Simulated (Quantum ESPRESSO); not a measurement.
# ZnSe (Stilleite): the LO frequency by hand

How high does the longitudinal optical mode of ZnSe (Stilleite) lie, given the transverse one, the Born charge and ε∞?

Calculated with Quantum ESPRESSO 7.5; DFT LDA, scalar-relativistic, plane waves, JTH PAW pseudopotentials.

**1. The relaxed structure**

Symmetry: F-43m, No. 216, cubic system. Conventional cell: a = 5.567 Å, b = 5.567 Å, c = 5.567 Å, α = 90.00°, β = 90.00°, γ = 90.00°. Nearest to Zn lie 4 Se at 2.41 Å. Nearest to Se lie 4 Zn at 2.41 Å. Farther neighbours and most contacts between anions are not listed.

As a file:

```
Zn Se
1.0
    -2.78361    0.00000    2.78361
     0.00000    2.78361    2.78361
    -2.78361    2.78361    0.00000
Zn Se
1 1
Direct
  0.00000 0.00000 0.00000
  0.25000 0.25000 0.25000
```

This is the cell after its relaxation at this level of theory, not the database cell from which that began.

**2. What the response run gave**

A linear-response run on the relaxed cell, with the response to an electric field; only its zone-centre results are used. Cutoff 60 Ry, k mesh 8×8×8.

What it wrote:

```text
[banners, grids, parts of the stress and lines that vanish by symmetry left out]
Program PHONON v.7.5
     Reading xml data from directory:

[...]
Exchange-correlation= PW
                           (   1   4   0   0   0   0   0)
[...]
kinetic-energy cut-off    =      60.0000  Ry
     charge density cut-off    =     480.0000  Ry
     convergence threshold     =      1.0E-18
[...]
Exchange-correlation= PW
                           (   1   4   0   0   0   0   0)
[...]
q = (   0.0000000   0.0000000   0.0000000 )
     25 Sym.Ops. (with q -> -q+G )
     G cutoff = 1345.7266  (  51493 G-vectors)     FFT grid: ( 54, 54, 54)
     G cutoff =  672.8633  (  18197 G-vectors)  smooth grid: ( 40, 40, 40)
     number of k points=    29
[...]
Mode symmetry, T_d (-43m)  point group:
[...]
Dielectric constant
[...]
End of electric fields calculation
          Dielectric constant in cartesian axis
          (       8.148369486      -0.000000000      -0.000000000 )
          (      -0.000000000       8.148369486      -0.000000000 )
          (       0.000000000      -0.000000000       8.148369486 )
          Effective charges (d Force / dE) in cartesian axis without acoustic sum rule applied (asr)
           atom    1  Zn    Mean Z*:        1.98771
      Ex  (        1.98771        0.00000       -0.00000 )
      Ey  (        0.00000        1.98771        0.00000 )
      Ez  (       -0.00000        0.00000        1.98771 )
           atom    2  Se    Mean Z*:       -2.03606
      Ex  (       -2.03606        0.00000       -0.00000 )
      Ey  (        0.00000       -2.03606       -0.00000 )
      Ez  (        0.00000       -0.00000       -2.03606 )
          Effective charges Sum: Mean:       -0.04835
[...]
Effective charges (d Force / dE) in cartesian axis with asr applied:
           atom    1  Zn    Mean Z*:        2.01188
[...]
atom    2  Se    Mean Z*:       -2.01188
[...]
Representation #   1 modes #   1   2   3
[...]
End of self-consistent calculation
     Convergence has been achieved
     Representation #   2 modes #   4   5   6
[...]
End of self-consistent calculation
     Convergence has been achieved
[...]
Dielectric constant in cartesian axis
          (       8.148369486      -0.000000000      -0.000000000 )
          (      -0.000000000       8.148369486      -0.000000000 )
          (       0.000000000      -0.000000000       8.148369486 )
          Effective charges (d Force / dE) in cartesian axis without acoustic sum rule applied (asr)
           atom    1  Zn    Mean Z*:        1.98771
      Ex  (        1.98771        0.00000       -0.00000 )
      Ey  (        0.00000        1.98771        0.00000 )
      Ez  (       -0.00000        0.00000        1.98771 )
           atom    2  Se    Mean Z*:       -2.03606
      Ex  (       -2.03606        0.00000       -0.00000 )
      Ey  (        0.00000       -2.03606       -0.00000 )
      Ez  (        0.00000       -0.00000       -2.03606 )
          Effective charges Sum: Mean:       -0.04835
[...]
Effective charges (d Force / dE) in cartesian axis with asr applied:
           atom    1  Zn    Mean Z*:        2.01188
[...]
atom    2  Se    Mean Z*:       -2.01188
[...]
q = (    0.000000000   0.000000000   0.000000000 )
[...]
freq (    1) =      -0.111673 [THz] =      -3.725002 [cm-1]
     freq (    2) =      -0.111673 [THz] =      -3.725002 [cm-1]
     freq (    3) =      -0.111673 [THz] =      -3.725002 [cm-1]
     freq (    4) =       6.562682 [THz] =     218.907492 [cm-1]
     freq (    5) =       6.562682 [THz] =     218.907492 [cm-1]
     freq (    6) =       6.562682 [THz] =     218.907492 [cm-1]
[...]
Mode symmetry, T_d (-43m)  point group:
     freq (   1-   3) =         -3.7  [cm-1]   --> T_2  G_15 P_4   I+R
     freq (   4-   6) =        218.9  [cm-1]   --> T_2  G_15 P_4   I+R

   JOB DONE.
```

```csv
quantity,value
cell volume Ω (Å³),43.138
mass of Zn (u),65.380
mass of Se (u),78.971
"Born charge of Zn, raw (e)",1.988
"Born charge of Se, raw (e)",-2.036
ε∞,8.148
ω(TO) after the sum rule (cm⁻¹),218.9
```

**3. The calculation**

The charges must sum to zero over the cell; taking off their mean, -0.024 e, leaves Z* = 2.012 e on Zn. In the polar mode Zn moves against Se, so the reduced mass is μ = 65.38 × 78.97 / 144.35 = 35.768 u.

A longitudinal wave builds up a field that adds to the restoring force: ω(LO)² = ω(TO)² + 4π Z*² / (μ Ω ε∞), in Hartree atomic units. With μ = 65201 electron masses and Ω = 291.11 bohr³ the second term is 3.2889e-07 Ha², or 15842 cm⁻² (1 Ha = 219474.6 cm⁻¹).

So ω(LO) = √(47939 + 15842) = 252.5 cm⁻¹, and by the Lyddane-Sachs-Teller relation ε₀ = ε∞ (ω(LO)/ω(TO))² = 10.84.

**4. Check against the program**

The analysis program adds the same non-analytic term to the full matrix, here for q along (1 0 0).

What it wrote:

```text
[banner, memory and clock lines left out]
Program DYNMAT v.7.5

     Reading Dynamical Matrix from file g.dyn
     ...Force constants read
     ...epsilon and Z* read

     Polarizability (A^3 units)
     multiply by 0.295614 for Clausius-Mossotti correction
        24.538812   -0.000000    0.000000
        -0.000000   24.538812   -0.000000
        -0.000000   -0.000000   24.538812

     IR activities are in (D/A)^2/amu units

# mode   [cm-1]    [THz]      IR
    1      0.00    0.0000    0.0000
    2      0.00    0.0000    0.0000
    3      0.00    0.0000    0.0000
    4    218.95    6.5638    2.6108
    5    218.95    6.5638    2.6108
    6    252.55    7.5711    2.6108
```

ε₀ comes from the program's run without a direction of q.

```csv
quantity,by hand,program
ω(LO) (cm⁻¹),252.5,252.6
ε₀,10.84,10.84
```

**5. Outcome**

```
TO mode                    : 218.9 cm⁻¹
LO mode                    : 252.6 cm⁻¹
static dielectric constant : 10.84
```

**Reading.** The LO mode of ZnSe (Stilleite) lies at 253 cm⁻¹, 34 cm⁻¹ above the TO mode; the formula meets the program within 0.1 cm⁻¹, as it must for a cubic crystal with one polar mode. ω(LO)² − ω(TO)² goes with Z*²/ε∞: an error of 5 % in ε∞ would move the LO mode by 1.5 cm⁻¹, and semilocal functionals tend to overestimate ε∞. The raw charges miss their sum by 0.048 e, a sign that the k mesh is short for the field response, so ε∞ may be some per cent too high. These are harmonic values at zero temperature, at the volume of this functional, for the structure held cubic; stability elsewhere in the zone is no part of this calculation.

Wall times in the study that this comes from, which may hold more runs than are used here (LDA, ZnSe, 2 atoms, k-mesh 8×8×8, cutoff 60 Ry), on shared hosts:

| program | run | hardware | runs | wall time |
| --- | --- | --- | --- | --- |
| Quantum ESPRESSO's pw.x | SCF | 4 MPI ranks of Arm Neoverse V1 | 1 | 10 s |
| Quantum ESPRESSO's ph.x | phonons by linear response | 4 MPI ranks of Arm Neoverse V1 | 1 | 2.4 min |
| Quantum ESPRESSO's dynmat.x | zone-centre modes, IR and Raman | 1 thread of Arm Neoverse V1 | 2 | 0.45 to 0.46 s each |

Each time is that of one step. Some steps read the files of earlier runs, which need not all be listed here.

[Host names and launcher messages were left out of these logs when they were recorded.]

[Logs are printed without paths, hosts, clocks, repeated set-up lines and the standing remarks that a program may print on its own settings, such as how far it seeks lower states.]

[Hosts, paths, dates, database ids (printed as entryN), source tags and the programs' standing remarks are cut or masked in the printed files.]
